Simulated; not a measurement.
# CdO (Monteponite, Fm-3m): cost and accuracy of phonon frequencies, part 2 of 3

Wanted: the same phonon run on CdO (Monteponite, Fm-3m) at several levels of theory.

DFT PBEsol, scalar-relativistic, plane waves, PAW; PAW set soft_1 (the session's first sound run).

So far. Step 3 (Relaxing to small forces for the phonons): The forces vanish by symmetry and the pressure is 0.008 GPa, within the tolerances set. The cell now holds 12.90 Å³/atom.

### 4. Phonons at this level, level PBEsol, PAW; PAW set soft 1

Phonons at the base level, against which the other rungs are read.

The input, input.yaml:

```yaml
crystal:
  lattice:
    - [0.0, 2.3452758414, 2.3452758414]
    - [2.3452758414, 0.0, 2.3452758414]
    - [2.3452758414, 2.3452758414, 0.0]
  atoms:
    - { symbol: Cd, position: [0.0, 0.0, 0.0] }
    - { symbol: O, position: [0.5, 0.5, 0.5] }
kpoints:
  mp_grid: { grid: [16, 16, 16] }
hamiltonian:
  xc: pbesol
  pseudopotentials: { kind: paw, paw: { folder: soft_1 }, xc_functional: pbe }
scf:
  occupations: { method: methfessel_paxton, width: 0.2 }
output:
  eigenvalues: true
phonons:
  method: dfpt
```

The run is started by

```
$ dft run input.yaml --threads 4 --pin off --max-ram 16384MiB --backend cpu --events-out ev --progress --plain --runs-dir out
```

Numbers of over 12 decimals in the logs are rounded to 6 here.

What it wrote:

```text
[...]
Crystal: 2 atoms, lattice volume = 25.800 Å³
Basis set: ecut = 420 eV, 531 PW (Γ), exchange–correlation on 48×48×48 points (8 copies of the dense FFT grid, shifted against one another)
Bands: 17, of which v1, the nominal top of the filled ones, is band 13 counted from 1 (12 counted from 0)
Symmetry: 48 space group operations
k-points: 349 of 4096 (irreducible under 8 space group operations, time reversal used)
[...]
SCF iter   1: F=—  HF=-8745.030138 eV  |F-HF|=—  |Δ(HF+E_count)|=         —  Δρ=9.72e-2  dr2=1.79e0  ethr=3.10e-3  ⟨swp⟩=4.1  Hψ=24818  notcnv=0
[...]
SCF iter  10: F=-8744.552898 eV  HF=-8744.552898 eV  |F-HF|=7.28e-12  |Δ(HF+E_count)|=  7.28e-11  S|Δr|=    0.00e0  Δρ=1.07e-7  dr2=1.50e-12  ethr=1.00e-12  ⟨swp⟩=5.0  Hψ=22632  notcnv=0
SCF 1 converged in 10 iterations: F = -8744.552898 eV  dr2 = 1.50e-12
[...]
DFPT response loops at Γ: preconditioner auto → Kerker (q_TF=auto, 2.732 Å⁻¹) (partly filled bands, converged f_vac=0.000); β = 1.00, the filter's whole step (`scf.mixing.beta` (0.50) is not read by the response loops under this deck's `scf.mixing.preconditioner`; to damp them name `kerker` or `kerker_dos`, under which they read `scf.mixing.beta`, and type it under 1.00, their step now; both keys bind the ground state too); Broyden in place of MSR1
SCF converged after 10 iterations
[...]
Free energy (F): -8744.552898 eV
[...]
Internal energy: -8744.555769 eV  (E = F + TS)
E sigma→0 (E₀):  -8744.553616 eV
Entropy (-TS):   0.002870 eV (1.435 meV/atom)
Fermi energy:    12.666395 eV
[...]
--- Band table (eV; the first three rows and the last of 349) ---
  k-point 0: bands = [... 9 lower, 6.2678, 11.2131, 11.2131, 11.2131, 12.1220, 26.9272, 29.5503, 29.5503]
  k-point 1: bands = [... 9 lower, 6.2356, 10.7312, 11.2723, 11.2723, 12.6610, 26.5373, 28.9907, 29.1854]
  k-point 2: bands = [... 9 lower, 6.1761, 10.0609, 11.4371, 11.4371, 13.5074, 25.4315, 28.3494, 28.3494]
  k-point 348: bands = [... 9 lower, 6.8859, 9.5639, 9.5639, 10.7143, 18.5924, 21.4314, 21.4314, 23.2895]
--- Phonons (Γ-DFPT): 2 representative perturbations + reference, on 349 of 4096 k-points (Σ response iterations 8) ---
  k mesh reduced under 8 symmetry operations, with k and −k counted as one. Each operation leaves every solved perturbation unchanged. A smaller set is not used because it would not reduce the number of displacements times k-points to solve
  ASR residual: 5.890e-5 → 0.000e0 eV/Å²; symmetrization residual: 7.234e-7 eV/Å²
  ASR residual per site (eV/Å²): 5.89e-5 1.57e-5
  Γ frequencies (cm⁻¹): 0.00 0.00 0.00 253.62 253.62 253.62
  non-analytic LO–TO correction: not included (Born effective charges unavailable; polar crystals: no LO–TO splitting at Γ)
```

The job ended after 12 s (4 threads of Arm Neoverse V1, shared host; peak memory 0.72 GiB; 43 s of CPU time).

Numbers from this step:

| Item | Value |
| --- | --- |
| sum-rule residual before enforcement | 5.89e-5 eV/Å² |
| point group | m-3m |
| highest optical mode at the zone centre (no LO-TO term) | 253.6 cm⁻¹ |
| lowest optical zone-centre mode | 253.6 cm⁻¹ |

Patterns of degenerate modes are one choice out of their space. The modes at Γ (shares of kinetic energy by element, %):

```
mode  frequency (cm⁻¹)  symmetry  Cd %  O %
   1               0.0  acoustic    88   12
   2               0.0  acoustic    88   12
   3               0.0  acoustic    88   12
   4             253.6       T1u    12   88
   5             253.6       T1u    12   88
   6             253.6       T1u    12   88
```

Displacements in mode 4 (253.6 cm⁻¹), the largest set to 1:
```
Cd1  0.00 -0.14 -0.01
O2   0.00  1.00  0.09
```

Acoustic zeros apart, the lowest mode solved is real, 254 cm⁻¹.

### 5. Relaxation at the next level, level LDA, PAW; PAW set soft 1

LDA is the simplest rung. It overbinds, so a smaller cell is to be expected. The cell is relaxed at this level first, starting from the base cell; the level goes from PBEsol, PAW; PAW set soft_1 to LDA, PAW; PAW set soft_1.

This step: DFT LDA, scalar-relativistic, plane waves, PAW; PAW set soft_1.

input.yaml, the sections that differ from step 4:

```yaml
hamiltonian:
  xc: lda
  pseudopotentials: { kind: paw, paw: { folder: soft_1 }, xc_functional: pbe }
output:
  forces: true
  stress: true
  eigenvalues: true
relax:
  adjacent_minimum: "off"
  f_tol: 0.001
  max_steps: 60
  cell: { stress_tol: 0.01 }
# crystal, kpoints, scf: as in step 4
# phonons: removed
```

What it wrote:

```text
[...]
Crystal: 2 atoms, lattice volume = 25.800 Å³
Basis set: ecut = 420 eV, 531 PW (Γ)
Bands: 17, of which v1, the nominal top of the filled ones, is band 13 counted from 1 (12 counted from 0)
Symmetry: 48 space group operations
[...]
k-points: 145 of 4096
[...]
k-point 144: bands = [... 9 lower, 7.4245, 9.8820, 9.8820, 11.1112, 19.1650, 22.0224, 22.0224, 23.9437]
--- Relaxed structure (5 steps of the walk, 5 accepted, 2 SCFs on fresh bases) ---
[...]
cell:  # Å, volume = 24.8907 Å³
    - [0, 2.317407, 2.317407]
    - [2.317407, 0, 2.317407]
    - [2.317407, 2.317407, 0]
  atoms:
    - { symbol: Cd, position: [0, 0, 0] }
    - { symbol: O, position: [0.5, 0.5, 0.5] }
[key lines of the parts left out:]
SCF converged after 6 iterations
Free energy (F): -8672.796834 eV
Fermi energy:    13.165733 eV
P = ⅓ Tr σ = -0.0044 GPa (-0.044 kbar)
```

Wall time 6.4 s (4 threads); peak memory 0.41 GiB; 23 s of CPU time.

The steps of the relaxation:

```
step  energy less that of the first step (eV)  largest force component (eV/Å)  pressure (GPa)  volume (Å³)
   1                                   0.0000                          0.0000           -5.35        25.80
   2                                  -0.0174                          0.0000            1.47        24.69
   3                                  -0.0178                          0.0000           -0.09        24.92
   4                                  -0.0178                          0.0000            0.00        24.91
  5*                                  -0.0157                          0.0000           -0.13        24.91
   6                                  -0.0157                          0.0000            0.00        24.89
  7*                                  -0.0157                          0.0000            0.00        24.89
```

Relaxation steps marked * repeat the geometry before them on a plane-wave basis chosen anew for their cell, so energy and pressure can jump there.

The run keeps the 48 symmetry operations that it works with, so distortions that break them were not tested.

```
conventional cell, symmetrised  before  after  change
                         a (Å)   4.691  4.635  -1.2 %
                         b (Å)   4.691  4.635  -1.2 %
                         c (Å)   4.691  4.635  -1.2 %
              volume (Å³/atom)   12.90  12.45  -3.5 %
```

Final coordinates:

```xyz
2
Lattice="0.0000 2.3174 2.3174 2.3174 0.0000 2.3174 2.3174 2.3174 0.0000" Properties=species:S:1:pos:R:3 pbc="T T T"
Cd    0.0000    0.0000    0.0000
O     2.3174    2.3174    2.3174
```

This step gave:

```yaml
pressure: -0.004363 GPa
volume_per_atom: 12.45 Å³
```

The volume is 12.45 Å³/atom, -3.5 % against the base level.

The cell shrank by 3.5 % in volume.

### 6. Phonons at this level, level LDA, PAW; PAW set soft 1

Phonons at this level's own cell.

input.yaml, the sections that differ from step 5:

```yaml
crystal:
  lattice:
    - [0.0, 2.3174066727, 2.3174066727]
    - [2.3174066727, 0.0, 2.3174066727]
    - [2.3174066727, 2.3174066727, 0.0]
  atoms:
    - { symbol: Cd, position: [0.0, 0.0, 0.0] }
    - { symbol: O, position: [0.5, 0.5, 0.5] }
output:
  eigenvalues: true
phonons:
  method: dfpt
# kpoints, hamiltonian, scf: as in step 5
# relax: removed
```

What it wrote:

```text
[...]
Crystal: 2 atoms, lattice volume = 24.891 Å³
Basis set: ecut = 420 eV, 531 PW (Γ), exchange–correlation on 48×48×48 points (8 copies of the dense FFT grid, shifted against one another)
Bands: 17, of which v1, the nominal top of the filled ones, is band 13 counted from 1 (12 counted from 0)
Symmetry: 48 space group operations
k-points: 349 of 4096 (irreducible under 8 space group operations, time reversal used)
[...]
k-point 1: bands = [... 9 lower, 6.6704, 11.1001, 11.6181, 11.6181, 13.2011, 27.1221, 29.7003, 29.9247]
  k-point 2: bands = [... 9 lower, 6.6042, 10.4264, 11.8043, 11.8043, 14.0519, 26.0461, 29.0582, 29.0582]
  k-point 348: bands = [... 9 lower, 7.4245, 9.8820, 9.8820, 11.1112, 19.1650, 22.0224, 22.0224, 23.9437]
[...]
ASR residual: 1.040e-5 → 0.000e0 eV/Å²; symmetrization residual: 4.422e-7 eV/Å²
  ASR residual per site (eV/Å²): 1.04e-5 4.03e-6
  Γ frequencies (cm⁻¹): 0.00 0.00 0.00 267.92 267.92 267.92
[...]
[key lines of the parts left out:]
SCF converged after 8 iterations
Free energy (F): -8672.796835 eV
Fermi energy:    13.165733 eV
```

Elapsed: 11 s, on 4 threads; peak memory 0.7 GiB; 40 s of CPU time.

Patterns of degenerate modes are one choice out of their space. The modes at Γ (shares of kinetic energy by element, %):

```
mode  frequency (cm⁻¹)  symmetry  Cd %  O %
   1               0.0  acoustic    88   12
   2               0.0  acoustic    88   12
   3               0.0  acoustic    88   12
   4             267.9       T1u    12   88
   5             267.9       T1u    12   88
   6             267.9       T1u    12   88
```

The highest optical mode at the zone centre (no LO-TO term) is 267.9 cm⁻¹, +14.3 cm⁻¹ against the base run, at a volume -3.5 % from the base.

### 7. Relaxation at the next level, level PBE, PAW; PAW set soft 1

PBE is the common GGA; it tends to give cells a little large. The cell is relaxed at this level first, starting from the base cell; the level goes from PBEsol, PAW; PAW set soft_1 to PBE, PAW; PAW set soft_1.

This step: DFT PBE, scalar-relativistic, plane waves, PAW; PAW set soft_1.

The input, input.yaml:

```yaml
crystal:
  lattice:
    - [0.0, 2.3452758414, 2.3452758414]
    - [2.3452758414, 0.0, 2.3452758414]
    - [2.3452758414, 2.3452758414, 0.0]
  atoms:
    - { symbol: Cd, position: [0.0, 0.0, 0.0] }
    - { symbol: O, position: [0.5, 0.5, 0.5] }
kpoints:
  mp_grid: { grid: [16, 16, 16] }
hamiltonian:
  xc: pbe
  pseudopotentials: { kind: paw, paw: { folder: soft_1 } }
scf:
  occupations: { method: methfessel_paxton, width: 0.2 }
output:
  forces: true
  stress: true
  eigenvalues: true
  write_density: true
  write_potential: true
  elf: true
  volumetric_format: npy
relax:
  adjacent_minimum: "off"
  f_tol: 0.001
  max_steps: 60
  cell: { stress_tol: 0.01 }
```

What it wrote:

```text
[...]
Crystal: 2 atoms, lattice volume = 25.800 Å³
Basis set: ecut = 420 eV, 531 PW (Γ), exchange–correlation on 48×48×48 points (8 copies of the dense FFT grid, shifted against one another)
Bands: 17, of which v1, the nominal top of the filled ones, is band 13 counted from 1 (12 counted from 0)
Symmetry: 48 space group operations
[...]
k-points: 145 of 4096
[...]
k-point 144: bands = [... 9 lower, 5.9820, 9.0323, 9.0323, 10.0413, 17.5754, 20.5722, 20.5722, 22.2854]
--- Relaxed structure (5 steps of the walk, 5 accepted, 2 SCFs on fresh bases) ---
[...]
cell:  # Å, volume = 27.0987 Å³
    - [0, 2.383998, 2.383998]
    - [2.383998, 0, 2.383998]
    - [2.383998, 2.383998, 0]
  atoms:
    - { symbol: Cd, position: [0, 0, 0] }
    - { symbol: O, position: [0.500000, 0.500000, 0.500000] }
[key lines of the parts left out:]
SCF converged after 6 iterations
Free energy (F): -8821.513367 eV
Fermi energy:    11.864375 eV
P = ⅓ Tr σ = 0.0061 GPa (0.061 kbar)
```

Run time: 6.9 s. Hardware: 4 threads; peak memory 0.42 GiB.

Step by step:

```
step  energy less that of the first step (eV)  largest force component (eV/Å)  pressure (GPa)  volume (Å³)
   1                                   0.0000                          0.0000            6.96        25.80
   2                                  -0.0226                          0.0000           -1.06        27.29
   3                                  -0.0237                          0.0000           -0.09        27.08
   4                                  -0.0237                          0.0000            0.00        27.06
  5*                                  -0.0269                          0.0000            0.17        27.06
   6                                  -0.0269                          0.0000            0.00        27.10
  7*                                  -0.0269                          0.0000            0.01        27.10
```

Relaxation steps marked * repeat the geometry before them on a plane-wave basis chosen anew for their cell, so energy and pressure can jump there.

The run keeps the 48 symmetry operations that it works with, so distortions that break them were not tested.

```
conventional cell, symmetrised  before  after  change
                         a (Å)   4.691  4.768  +1.7 %
                         b (Å)   4.691  4.768  +1.7 %
                         c (Å)   4.691  4.768  +1.7 %
              volume (Å³/atom)   12.90  13.55  +5.0 %
```

Final coordinates:

```cif
data_structure
_symmetry_space_group_name_H-M 'P 1'
_symmetry_Int_Tables_number 1
_cell_length_a 3.3715
_cell_length_b 3.3715
_cell_length_c 3.3715
_cell_angle_alpha 60.000
_cell_angle_beta 60.000
_cell_angle_gamma 60.000
_cell_volume 27.10
loop_
_atom_site_label
_atom_site_type_symbol
_atom_site_fract_x
_atom_site_fract_y
_atom_site_fract_z
_atom_site_occupancy
Cd1 Cd 0.00000 0.00000 0.00000 1
O2 O 0.50000 0.50000 0.50000 1
```

The volume is 13.55 Å³/atom, +5.0 % against the base level.

The cell grew by 5.0 % in volume.

### 8. Phonons at this level, level PBE, PAW; PAW set soft 1

Phonons at this level's own cell.

input.yaml, the sections that differ from step 7:

```yaml
crystal:
  lattice:
    - [0.0, 2.3839984703, 2.3839984703]
    - [2.3839984703, 0.0, 2.3839984703]
    - [2.3839984703, 2.3839984703, 0.0]
  atoms:
    - { symbol: Cd, position: [0.0, 0.0, 0.0] }
    - { symbol: O, position: [0.5, 0.5, 0.5] }
output:
  eigenvalues: true
phonons:
  method: dfpt
# kpoints, hamiltonian, scf: as in step 7
# relax: removed
```

What it wrote:

```text
[...]
Crystal: 2 atoms, lattice volume = 27.099 Å³
Basis set: ecut = 420 eV, 531 PW (Γ), exchange–correlation on 48×48×48 points (8 copies of the dense FFT grid, shifted against one another)
Bands: 17, of which v1, the nominal top of the filled ones, is band 13 counted from 1 (12 counted from 0)
Symmetry: 48 space group operations
k-points: 349 of 4096 (irreducible under 8 space group operations, time reversal used)
[...]
k-point 1: bands = [... 9 lower, 5.4434, 10.1223, 10.6714, 10.6714, 11.8831, 25.8432, 27.9322, 28.1130]
  k-point 2: bands = [... 9 lower, 5.3932, 9.4694, 10.8080, 10.8080, 12.7059, 24.6197, 27.2536, 27.2536]
  k-point 348: bands = [... 9 lower, 5.9820, 9.0323, 9.0323, 10.0413, 17.5754, 20.5722, 20.5722, 22.2854]
[...]
ASR residual: 7.997e-5 → 0.000e0 eV/Å²; symmetrization residual: 8.825e-7 eV/Å²
  ASR residual per site (eV/Å²): 4.54e-5 8.00e-5
  Γ frequencies (cm⁻¹): 0.00 0.00 0.00 228.04 228.04 228.04
[...]
[key lines of the parts left out:]
SCF converged after 8 iterations
Free energy (F): -8821.513367 eV
Fermi energy:    11.864373 eV
```

The job ended after 12 s (4 threads; peak memory 0.72 GiB).

The highest optical mode at the zone centre (no LO-TO term) is 228.0 cm⁻¹, -25.6 cm⁻¹ against the base run, at a volume +5.0 % from the base.

### 9. Relaxation at the next level, level PBE+D3(BJ), PAW; PAW set soft 1, dispersion d3bj

PBE is the common GGA; it tends to give cells a little large. A dispersion correction is added, which pulls weakly bound parts together and so changes the cell and the soft modes. The cell is relaxed at this level first, starting from the base cell; the level goes from PBEsol, PAW; PAW set soft_1 to PBE+D3(BJ), PAW; PAW set soft_1. More than one thing changes, so a shift can't be laid on one alone.

This step: DFT PBE+D3(BJ), scalar-relativistic, plane waves, PAW; PAW set soft_1.

The input, input.yaml:

```yaml
crystal:
  lattice:
    - [0.0, 2.3452758414, 2.3452758414]
    - [2.3452758414, 0.0, 2.3452758414]
    - [2.3452758414, 2.3452758414, 0.0]
  atoms:
    - { symbol: Cd, position: [0.0, 0.0, 0.0] }
    - { symbol: O, position: [0.5, 0.5, 0.5] }
kpoints:
  mp_grid: { grid: [16, 16, 16] }
hamiltonian:
  xc: pbe
  dispersion: d3bj
  pseudopotentials: { kind: paw, paw: { folder: soft_1 } }
scf:
  occupations: { method: methfessel_paxton, width: 0.2 }
output:
  forces: true
  stress: true
  eigenvalues: true
relax:
  adjacent_minimum: "off"
  f_tol: 0.001
  max_steps: 60
  cell: { stress_tol: 0.01 }
```

What it wrote:

```text
[...]
Crystal: 2 atoms, lattice volume = 25.800 Å³
Basis set: ecut = 420 eV, 531 PW (Γ), exchange–correlation on 48×48×48 points (8 copies of the dense FFT grid, shifted against one another)
Bands: 17, of which v1, the nominal top of the filled ones, is band 13 counted from 1 (12 counted from 0)
Symmetry: 48 space group operations
[...]
k-points: 145 of 4096
[...]
k-point 144: bands = [... 9 lower, 6.5064, 9.4170, 9.4170, 10.4920, 18.2367, 21.1736, 21.1736, 22.9628]
--- Relaxed structure (5 steps of the walk, 5 accepted, 2 SCFs on fresh bases) ---
[...]
cell:  # Å, volume = 26.4048 Å³
    - [0, 2.363475, 2.363475]
    - [2.363475, 0, 2.363475]
    - [2.363475, 2.363475, 0]
  atoms:
    - { symbol: Cd, position: [0, 0, 0] }
    - { symbol: O, position: [0.5, 0.5, 0.5] }
[key lines of the parts left out:]
SCF converged after 6 iterations
Free energy (F): -8822.083749 eV
Fermi energy:    12.366788 eV
P = ⅓ Tr σ = -0.0018 GPa (-0.018 kbar)
```

Run time: 6.5 s. Hardware: 4 threads; peak memory 0.41 GiB; 24 s of CPU time.

[end of part 2 of 3]

[Logs are printed without paths, hosts, clocks, repeated set-up lines and the standing remarks that a program may print on its own settings, such as how far it seeks lower states.]

[Hosts, paths, dates, database ids (printed as entryN), source tags and the programs' standing remarks are cut or masked in the printed files.]
